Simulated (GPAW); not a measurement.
## Cost against accuracy in the optics of BN (Qingsongite)

Aim: to see which settings the spectrum of BN (Qingsongite) depends on, and what each costs.

Calculated with GPAW 26.7.0; DFT, PBE, plane-wave PAW (GPAW data sets), scalar-relativistic, RPA, optical limit.

## Step 1: Starting point

The structure is cubic, space group F-43m (No. 216). The conventional cell has a = 3.615 Å, b = 3.615 Å, c = 3.615 Å, α = 90.00°, β = 90.00°, γ = 90.00°. N has 4 B at 1.57 Å nearest. B has 4 N at 1.57 Å nearest. Farther neighbours and most contacts between anions are not listed.

Structure file:

```xyz
2
Lattice="0.0000 1.8075 1.8075 1.8075 0.0000 1.8075 1.8075 1.8075 0.0000" Properties=species:S:1:pos:R:3 pbc="T T T"
N     2.7113    2.7113    2.7113
B     0.0000    0.0000    0.0000
```

## Step 2: Bands for the response

The response needs many more empty bands than the density does.

This step: DFT, PBE, plane-wave PAW (GPAW data sets), scalar-relativistic, bands at fixed density (GPAW 26.7.0).

Contents of nscf.py:

```python
from ase.dft.bandgap import bandgap
from gpaw import GPAW, FermiDirac

calc = GPAW('gs.gpw').fixed_density(kpts={'size': (19, 19, 19), 'gamma': True}, nbands=20, convergence={'bands': 14},
                                    occupations=FermiDirac(0.001), txt='nscf.txt')
print('gap (eV)', bandgap(calc, output=None)[0])
print('direct gap (eV)', bandgap(calc, direct=True, output=None)[0])
print('top band over the Fermi level (eV)', min(calc.get_eigenvalues(kpt=k)[13] for k in range(len(calc.get_ibz_k_points()))) - calc.get_fermi_level())
calc.write('full.gpw', mode='all')
```

The run is started by

```bash
$ OMP_NUM_THREADS=1 python nscf.py
```

Numbers of over 12 decimals in the logs are rounded to 6 here.

Log:

```text
Diagonalizing LCAO Hamiltonian
Converting LCAO to pw mode
convergence criteria:
- Maximum integral of absolute [eigenst]ate change: 4e-08 eV^2 / valence electron
maximum number of iterations: 150

SCF iterations
|iter     |      energy | eigst |  dens |
|iter:   1||             | +2.94 |       |
|iter:   2||             | +1.25 |       |
|iter:   3||             | -1.08 |       |
|iter:   4||             | -2.87 |       |
|iter:   5||             | -5.01 |       |
|iter:   6||             | -6.64 |       |
|iter:   7||             | -7.89c|       |
SCF steps: 7
  __  _  _
 | _ |_)|_||  |
 |__||  | ||/\| - 26.7.0

Versions:
  Python: 3.12.14
  ASE:    3.29.0
  Numpy:  2.5.5
  Scipy:  1.18.1
  Libxc:  7.0.0

Input parameters:
  mode=PW(ecut=550.0),
  convergence={'bands': 14},
  gpts=array([14, 14, 14]),
  kpts=MonkhorstPack(size=(19, 19, 19), gamma=True),
  maxiter=150,
  nbands=20,
  occupations=Occupations(name='fermi-dirac', width=0.001, fixmagmom=False),
  parallel={},
  xc=XC(name='PBE')

--- standard output ---
gap (eV) 4.450335
direct gap (eV) 8.799241
top band over the Fermi level (eV) 26.141739
```

It took 22 s on 1 thread of Arm Neoverse V1, shared host; peak memory 0.17 GiB.

This step gave:

| Quantity | Value |
| --- | --- |
| gap on the k-mesh | 4.450 eV |
| direct gap on the mesh | 8.799 eV |

## Step 3: Dielectric function, RPA

Transitions between filled and empty bands, summed over the zone, give the optical response, so mesh, band count and broadening shape it.

The induced potential is part of this response.

This step: DFT, PBE, plane-wave PAW (GPAW data sets), scalar-relativistic, RPA, optical limit (GPAW 26.7.0).

Contents of df.py:

```python
from gpaw.response.df import DielectricFunction

df = DielectricFunction('full.gpw', frequencies={'type': 'nonlinear', 'domega0': 0.03, 'omega2': 8},
                        ecut=70,
                        eta=0.12,
                        nbands=14,
                        txt='df.txt')
for direction in ['x']:
    df.get_dielectric_function(xc='RPA', direction=direction, filename=f'df_{direction}.csv')
```

The run is started by

```bash
$ OMP_NUM_THREADS=1 python df.py
```

Log:

```text
Using integrator: PointIntegrator
NonLinearFrequencyDescriptor(from 0.000 to 64.253 eV, 496 points)
Nonperiodic BCs:  [False False False]
Using integrator: PointIntegrator
NonLinearFrequencyDescriptor(from 0.000 to 64.253 eV, 496 points)
Nonperiodic BCs:  [False False False]

Calculating chi0 body with:
    Ground state adapter containing:
    Number of spins: 1
    Number of kpoints: 6859
    Number of irreducible kpoints: 220
    Number of completely occupied states: 4
    Number of partially occupied states: 4

    Linear response parametrization:
    q_c: [0.0, 0.0, 0.0]
[...]
Calculating chi0 optical extensions with:
    Ground state adapter containing:
    Number of spins: 1
    Number of kpoints: 6859
    Number of irreducible kpoints: 220
    Number of completely occupied states: 4
    Number of partially occupied states: 4

    Linear response parametrization:
    Number of frequency points: 496
    Planewave cutoff: 70.0
    Number of bands: 14
    Number of planewaves: 15
    Broadening (eta): 0.12
Integrating chi0 head and wings.

Symmetries of q_c:
    Direct symmetries (Uq -> q): 24
    Indirect symmetries (TUq -> q): 24
In total 48 allowed symmetries.

220 groups of equivalent kpoints. 96.792535% reduction.

Integral kind: spectral function wings
```

It took 4.2 s on 1 thread; peak memory 0.2 GiB.

This step gave:

```
electronic dielectric constant ε∞, mean over x, y and z (by symmetry where fewer were run) : 4.517
main peak of Im epsilon, first axis                                                        : 12.17 eV
```

Values under the direct gap are tails of Lorentzian lines. The Im ε, E ∥ x by photon energy; read off at these points:

photon energy (eV), Im ε, E ∥ x and a bar:
```
    0.250        0.0 
    0.500        0.0 
    0.750        0.0 
    1.000        0.0 
    1.250        0.0 
    1.500        0.0 
    1.750        0.0 
    2.000        0.0 
    2.250        0.0 
    2.500        0.0 
    2.750        0.0 
    3.000        0.0 
    3.250        0.0 
    3.500        0.0 
    3.750        0.0 
    4.000        0.0 
    4.250        0.0 
    4.500        0.0 
    4.750        0.0 
    5.000        0.0 
    5.250        0.0 
    5.500        0.1 
    5.750        0.1 
    6.000        0.1 
    6.250        0.1 
    6.500        0.1 
    6.750        0.1 
    7.000        0.1 
    7.250        0.1 
    7.500        0.1 
    7.750        0.2 
    8.000        0.2 
    8.250        0.3 #
    8.500        0.4 #
    8.750        0.8 ##
    9.000        1.9 ####
    9.250        2.7 ######
    9.500        4.3 #########
    9.750        5.7 ############
   10.000        7.3 ###############
   10.250        7.2 ###############
   10.500        7.3 ###############
   10.750        8.3 #################
   11.000        9.6 ####################
   11.250       10.4 #####################
   11.500       11.1 #######################
   11.750       13.9 #############################
   12.000       14.1 #############################
   12.181       14.6 ##############################
   12.250       14.0 #############################
   12.500       11.0 ######################
   12.750       10.3 #####################
   13.000        8.9 ##################
   13.250        6.1 ############
   13.500        6.3 #############
   13.750        7.3 ###############
```

The Im ε, E ∥ x has its highest peak at 12.2 eV. 

## Step 4: Scissors of 2 eV

The gap is opened by hand; the transitions move up and the static response falls.

Changes to df.py since step 3:

```diff
@@ -6,2 +6,3 @@
                         nbands=14,
+                        eshift=2,
                         txt='df.txt')
```

The run is started by

```bash
$ OMP_NUM_THREADS=1 python df.py
```

Log:

```text
Using integrator: PointIntegrator
NonLinearFrequencyDescriptor(from 0.000 to 64.253 eV, 496 points)
Nonperiodic BCs:  [False False False]
Using integrator: PointIntegrator
NonLinearFrequencyDescriptor(from 0.000 to 64.253 eV, 496 points)
Nonperiodic BCs:  [False False False]

Calculating chi0 body with:
    Ground state adapter containing:
    Number of spins: 1
    Number of kpoints: 6859
    Number of irreducible kpoints: 220
    Number of completely occupied states: 4
    Number of partially occupied states: 4

    Linear response parametrization:
    q_c: [0.0, 0.0, 0.0]
[...]
Calculating chi0 optical extensions with:
    Ground state adapter containing:
    Number of spins: 1
    Number of kpoints: 6859
    Number of irreducible kpoints: 220
    Number of completely occupied states: 4
    Number of partially occupied states: 4

    Linear response parametrization:
    Number of frequency points: 496
    Planewave cutoff: 70.0
    Number of bands: 14
    Number of planewaves: 15
    Broadening (eta): 0.12
Integrating chi0 head and wings.

Symmetries of q_c:
    Direct symmetries (Uq -> q): 24
    Indirect symmetries (TUq -> q): 24
In total 48 allowed symmetries.

220 groups of equivalent kpoints. 96.792535% reduction.

Integral kind: spectral function wings
```

Run time: 4.3 s. Hardware: 1 thread; peak memory 0.2 GiB.

Read-outs, printed or worked out from the files:

* electronic dielectric constant ε∞, mean over x, y and z (by symmetry where fewer were run): 4.054

The runs together. Im ε against photon energy; read off at these points:

| photon energy (eV) | base run | scissors of 2 eV |
| --- | --- | --- |
| 0.250 | 0.00134 | 8.4e-4 |
| 0.500 | 0.00269 | 0.00169 |
| 0.750 | 0.00406 | 0.00254 |
| 1.000 | 0.00545 | 0.00341 |
| 1.250 | 0.00687 | 0.00428 |
| 1.500 | 0.00833 | 0.00518 |
| 1.750 | 0.00983 | 0.00609 |
| 2.000 | 0.0114 | 0.00703 |
| 2.250 | 0.0130 | 0.00800 |
| 2.500 | 0.0148 | 0.00901 |
| 2.750 | 0.0166 | 0.0101 |
| 3.000 | 0.0185 | 0.0111 |
| 3.250 | 0.0206 | 0.0123 |
| 3.500 | 0.0228 | 0.0135 |
| 3.750 | 0.0252 | 0.0147 |
| 4.000 | 0.0278 | 0.0161 |
| 4.250 | 0.0306 | 0.0175 |
| 4.500 | 0.0337 | 0.0190 |
| 4.750 | 0.0372 | 0.0207 |
| 5.000 | 0.0411 | 0.0224 |
| 5.250 | 0.0454 | 0.0243 |
| 5.500 | 0.0503 | 0.0264 |
| 5.750 | 0.0559 | 0.0286 |
| 6.000 | 0.0623 | 0.0311 |
| 6.250 | 0.0699 | 0.0338 |
| 6.500 | 0.0788 | 0.0368 |
| 6.750 | 0.0895 | 0.0401 |
| 7.000 | 0.103 | 0.0439 |
| 7.250 | 0.119 | 0.0481 |
| 7.500 | 0.140 | 0.0529 |
| 7.750 | 0.169 | 0.0584 |
| 8.000 | 0.210 | 0.0648 |
| 8.250 | 0.276 | 0.0723 |
| 8.500 | 0.404 | 0.0811 |
| 8.750 | 0.829 | 0.0918 |
| 9.000 | 1.87 | 0.105 |
| 9.250 | 2.73 | 0.121 |
| 9.500 | 4.25 | 0.142 |
| 9.750 | 5.70 | 0.171 |
| 10.000 | 7.34 | 0.212 |
| 10.250 | 7.22 | 0.278 |
| 10.500 | 7.31 | 0.407 |
| 10.750 | 8.27 | 0.837 |
| 11.000 | 9.56 | 1.87 |
| 11.250 | 10.4 | 2.72 |
| 11.500 | 11.1 | 4.27 |
| 11.750 | 13.9 | 5.72 |
| 12.000 | 14.1 | 7.31 |
| 12.181 | 14.6 | 6.80 |
| 12.250 | 14.0 | 7.24 |
| 12.500 | 11.0 | 7.27 |
| 12.750 | 10.3 | 8.31 |
| 13.000 | 8.86 | 9.54 |
| 13.250 | 6.06 | 10.3 |
| 13.500 | 6.28 | 11.2 |
| 13.750 | 7.29 | 13.9 |

ε∞ goes from 4.52 to 4.05, at about the same cost with the bands' step included (this step alone took 4.3 s, against 4.2 s).

## Step 5: Scissors of 3 eV

Changes to df.py since step 4:

```diff
@@ -6,3 +6,3 @@
                         nbands=14,
-                        eshift=2,
+                        eshift=3,
                         txt='df.txt')
```

The run is started by

```bash
$ OMP_NUM_THREADS=1 python df.py
```

Log:

```text
Using integrator: PointIntegrator
NonLinearFrequencyDescriptor(from 0.000 to 64.253 eV, 496 points)
Nonperiodic BCs:  [False False False]
Using integrator: PointIntegrator
NonLinearFrequencyDescriptor(from 0.000 to 64.253 eV, 496 points)
Nonperiodic BCs:  [False False False]

Calculating chi0 body with:
    Ground state adapter containing:
    Number of spins: 1
    Number of kpoints: 6859
    Number of irreducible kpoints: 220
    Number of completely occupied states: 4
    Number of partially occupied states: 4

    Linear response parametrization:
    q_c: [0.0, 0.0, 0.0]
[...]
Calculating chi0 optical extensions with:
    Ground state adapter containing:
    Number of spins: 1
    Number of kpoints: 6859
    Number of irreducible kpoints: 220
    Number of completely occupied states: 4
    Number of partially occupied states: 4

    Linear response parametrization:
    Number of frequency points: 496
    Planewave cutoff: 70.0
    Number of bands: 14
    Number of planewaves: 15
    Broadening (eta): 0.12
Integrating chi0 head and wings.

Symmetries of q_c:
    Direct symmetries (Uq -> q): 24
    Indirect symmetries (TUq -> q): 24
In total 48 allowed symmetries.

220 groups of equivalent kpoints. 96.792535% reduction.

Integral kind: spectral function wings
```

Elapsed: 4.3 s, on 1 thread; peak memory 0.2 GiB.

Numbers from this step:

| Property | Result |
| --- | --- |
| electronic dielectric constant ε∞, mean over x, y and z (by symmetry where fewer were run) | 3.868 |

The runs together. Im ε against photon energy; read off at these points:

| photon energy (eV) | base run | scissors of 3 eV |
| --- | --- | --- |
| 0.250 | 0.00134 | 6.9e-4 |
| 0.500 | 0.00269 | 0.00137 |
| 0.750 | 0.00406 | 0.00207 |
| 1.000 | 0.00545 | 0.00277 |
| 1.250 | 0.00687 | 0.00348 |
| 1.500 | 0.00833 | 0.00420 |
| 1.750 | 0.00983 | 0.00494 |
| 2.000 | 0.0114 | 0.00569 |
| 2.250 | 0.0130 | 0.00646 |
| 2.500 | 0.0148 | 0.00726 |
| 2.750 | 0.0166 | 0.00809 |
| 3.000 | 0.0185 | 0.00894 |
| 3.250 | 0.0206 | 0.00983 |
| 3.500 | 0.0228 | 0.0108 |
| 3.750 | 0.0252 | 0.0117 |
| 4.000 | 0.0278 | 0.0128 |
| 4.250 | 0.0306 | 0.0138 |
| 4.500 | 0.0337 | 0.0150 |
| 4.750 | 0.0372 | 0.0162 |
| 5.000 | 0.0411 | 0.0175 |
| 5.250 | 0.0454 | 0.0188 |
| 5.500 | 0.0503 | 0.0203 |
| 5.750 | 0.0559 | 0.0219 |
| 6.000 | 0.0623 | 0.0236 |
| 6.250 | 0.0699 | 0.0255 |
| 6.500 | 0.0788 | 0.0275 |
| 6.750 | 0.0895 | 0.0297 |
| 7.000 | 0.103 | 0.0321 |
| 7.250 | 0.119 | 0.0348 |
| 7.500 | 0.140 | 0.0378 |
| 7.750 | 0.169 | 0.0411 |
| 8.000 | 0.210 | 0.0448 |
| 8.250 | 0.276 | 0.0490 |
| 8.500 | 0.404 | 0.0538 |
| 8.750 | 0.829 | 0.0593 |
| 9.000 | 1.87 | 0.0656 |
| 9.250 | 2.73 | 0.0731 |
| 9.500 | 4.25 | 0.0819 |
| 9.750 | 5.70 | 0.0925 |
| 10.000 | 7.34 | 0.106 |
| 10.250 | 7.22 | 0.122 |
| 10.500 | 7.31 | 0.143 |
| 10.750 | 8.27 | 0.172 |
| 11.000 | 9.56 | 0.213 |
| 11.250 | 10.4 | 0.278 |
| 11.500 | 11.1 | 0.409 |
| 11.750 | 13.9 | 0.849 |
| 12.000 | 14.1 | 1.87 |
| 12.181 | 14.6 | 2.36 |
| 12.250 | 14.0 | 2.74 |
| 12.500 | 11.0 | 4.27 |
| 12.750 | 10.3 | 5.70 |
| 13.000 | 8.86 | 7.38 |
| 13.250 | 6.06 | 7.24 |
| 13.500 | 6.28 | 7.32 |
| 13.750 | 7.29 | 8.31 |

ε∞ goes from 4.52 to 3.87, at about the same cost with the bands' step included (this step alone took 4.3 s, against 4.2 s).

## Step 6: ALDA kernel

ALDA on top of RPA lets exchange and correlation respond too.

This step: DFT, PBE, plane-wave PAW (GPAW data sets), scalar-relativistic, linear-response TDDFT with the ALDA kernel, optical limit (GPAW 26.7.0).

Contents of df.py:

```python
from gpaw.response.df import DielectricFunction

df = DielectricFunction('full.gpw', frequencies={'type': 'nonlinear', 'domega0': 0.03, 'omega2': 8},
                        ecut=70,
                        eta=0.12,
                        nbands=14,
                        txt='df.txt')
for direction in ['x']:
    df.get_dielectric_function(xc='ALDA', direction=direction, filename=f'df_{direction}.csv')
```

The run is started by

```bash
$ OMP_NUM_THREADS=1 python df.py
```

Log:

```text
Using integrator: PointIntegrator
NonLinearFrequencyDescriptor(from 0.000 to 64.253 eV, 496 points)
Nonperiodic BCs:  [False False False]
Using integrator: PointIntegrator
NonLinearFrequencyDescriptor(from 0.000 to 64.253 eV, 496 points)
Nonperiodic BCs:  [False False False]

Calculating chi0 body with:
    Ground state adapter containing:
    Number of spins: 1
    Number of kpoints: 6859
    Number of irreducible kpoints: 220
    Number of completely occupied states: 4
    Number of partially occupied states: 4

    Linear response parametrization:
    q_c: [0.0, 0.0, 0.0]
[...]
Calculating chi0 optical extensions with:
    Ground state adapter containing:
    Number of spins: 1
    Number of kpoints: 6859
    Number of irreducible kpoints: 220
    Number of completely occupied states: 4
    Number of partially occupied states: 4

    Linear response parametrization:
    Number of frequency points: 496
    Planewave cutoff: 70.0
    Number of bands: 14
    Number of planewaves: 15
    Broadening (eta): 0.12
Integrating chi0 head and wings.

Symmetries of q_c:
    Direct symmetries (Uq -> q): 24
    Indirect symmetries (TUq -> q): 24
In total 48 allowed symmetries.

220 groups of equivalent kpoints. 96.792535% reduction.

Integral kind: spectral function wings
```

The job ended after 4.6 s (1 thread; peak memory 0.24 GiB).

This step gave:

```
electronic dielectric constant ε∞, mean over x, y and z (by symmetry where fewer were run) : 4.574
```

The runs together. Im ε against photon energy; read off at these points:

| photon energy (eV) | base run | ALDA kernel |
| --- | --- | --- |
| 0.250 | 0.00134 | 0.00137 |
| 0.500 | 0.00269 | 0.00276 |
| 0.750 | 0.00406 | 0.00415 |
| 1.000 | 0.00545 | 0.00557 |
| 1.250 | 0.00687 | 0.00703 |
| 1.500 | 0.00833 | 0.00852 |
| 1.750 | 0.00983 | 0.0101 |
| 2.000 | 0.0114 | 0.0117 |
| 2.250 | 0.0130 | 0.0133 |
| 2.500 | 0.0148 | 0.0151 |
| 2.750 | 0.0166 | 0.0170 |
| 3.000 | 0.0185 | 0.0190 |
| 3.250 | 0.0206 | 0.0211 |
| 3.500 | 0.0228 | 0.0233 |
| 3.750 | 0.0252 | 0.0258 |
| 4.000 | 0.0278 | 0.0285 |
| 4.250 | 0.0306 | 0.0314 |
| 4.500 | 0.0337 | 0.0346 |
| 4.750 | 0.0372 | 0.0381 |
| 5.000 | 0.0411 | 0.0421 |
| 5.250 | 0.0454 | 0.0465 |
| 5.500 | 0.0503 | 0.0516 |
| 5.750 | 0.0559 | 0.0573 |
| 6.000 | 0.0623 | 0.0640 |
| 6.250 | 0.0699 | 0.0718 |
| 6.500 | 0.0788 | 0.0810 |
| 6.750 | 0.0895 | 0.0920 |
| 7.000 | 0.103 | 0.106 |
| 7.250 | 0.119 | 0.123 |
| 7.500 | 0.140 | 0.145 |
| 7.750 | 0.169 | 0.174 |
| 8.000 | 0.210 | 0.217 |
| 8.250 | 0.276 | 0.285 |
| 8.500 | 0.404 | 0.418 |
| 8.750 | 0.829 | 0.859 |
| 9.000 | 1.87 | 1.94 |
| 9.250 | 2.73 | 2.84 |
| 9.500 | 4.25 | 4.44 |
| 9.750 | 5.70 | 5.98 |
| 10.000 | 7.34 | 7.64 |
| 10.250 | 7.22 | 7.50 |
| 10.500 | 7.31 | 7.52 |
| 10.750 | 8.27 | 8.59 |
| 11.000 | 9.56 | 9.82 |
| 11.250 | 10.4 | 10.6 |
| 11.500 | 11.1 | 11.4 |
| 11.750 | 13.9 | 14.3 |
| 12.000 | 14.1 | 14.4 |
| 12.181 | 14.6 | 14.9 |
| 12.250 | 14.0 | 14.3 |
| 12.500 | 11.0 | 11.1 |
| 12.750 | 10.3 | 10.5 |
| 13.000 | 8.86 | 8.83 |
| 13.250 | 6.06 | 6.07 |
| 13.500 | 6.28 | 6.34 |
| 13.750 | 7.29 | 7.35 |

ε∞ goes from 4.52 to 4.57 and the main peak stays at 12.2 eV, at about the same cost with the bands' step included (this step alone took 4.6 s, against 4.2 s).

## Step 7: ALDA kernel with scissors of 0.5 eV

Changes to df.py since step 6:

```diff
@@ -6,2 +6,3 @@
                         nbands=14,
+                        eshift=0.5,
                         txt='df.txt')
```

The run is started by

```bash
$ OMP_NUM_THREADS=1 python df.py
```

Log:

```text
Using integrator: PointIntegrator
NonLinearFrequencyDescriptor(from 0.000 to 64.253 eV, 496 points)
Nonperiodic BCs:  [False False False]
Using integrator: PointIntegrator
NonLinearFrequencyDescriptor(from 0.000 to 64.253 eV, 496 points)
Nonperiodic BCs:  [False False False]

Calculating chi0 body with:
    Ground state adapter containing:
    Number of spins: 1
    Number of kpoints: 6859
    Number of irreducible kpoints: 220
    Number of completely occupied states: 4
    Number of partially occupied states: 4

    Linear response parametrization:
    q_c: [0.0, 0.0, 0.0]
[...]
Calculating chi0 optical extensions with:
    Ground state adapter containing:
    Number of spins: 1
    Number of kpoints: 6859
    Number of irreducible kpoints: 220
    Number of completely occupied states: 4
    Number of partially occupied states: 4

    Linear response parametrization:
    Number of frequency points: 496
    Planewave cutoff: 70.0
    Number of bands: 14
    Number of planewaves: 15
    Broadening (eta): 0.12
Integrating chi0 head and wings.

Symmetries of q_c:
    Direct symmetries (Uq -> q): 24
    Indirect symmetries (TUq -> q): 24
In total 48 allowed symmetries.

220 groups of equivalent kpoints. 96.792535% reduction.

Integral kind: spectral function wings
```

Elapsed: 4.6 s, on 1 thread; peak memory 0.24 GiB.

This step gave:

| Property | Result |
| --- | --- |
| electronic dielectric constant ε∞, mean over x, y and z (by symmetry where fewer were run) | 4.441 |
| main peak of Im epsilon, first axis | 12.66 eV |

(Continued in part 2 of 2.)

[Machine, clock and banner lines and Python warnings are left out of the logs.]

[Logs are printed without paths, hosts, clocks, repeated set-up lines and the standing remarks that a program may print on its own settings, such as how far it seeks lower states.]

[Hosts, paths, dates, database ids (printed as entryN), source tags and the programs' standing remarks are cut or masked in the printed files.]
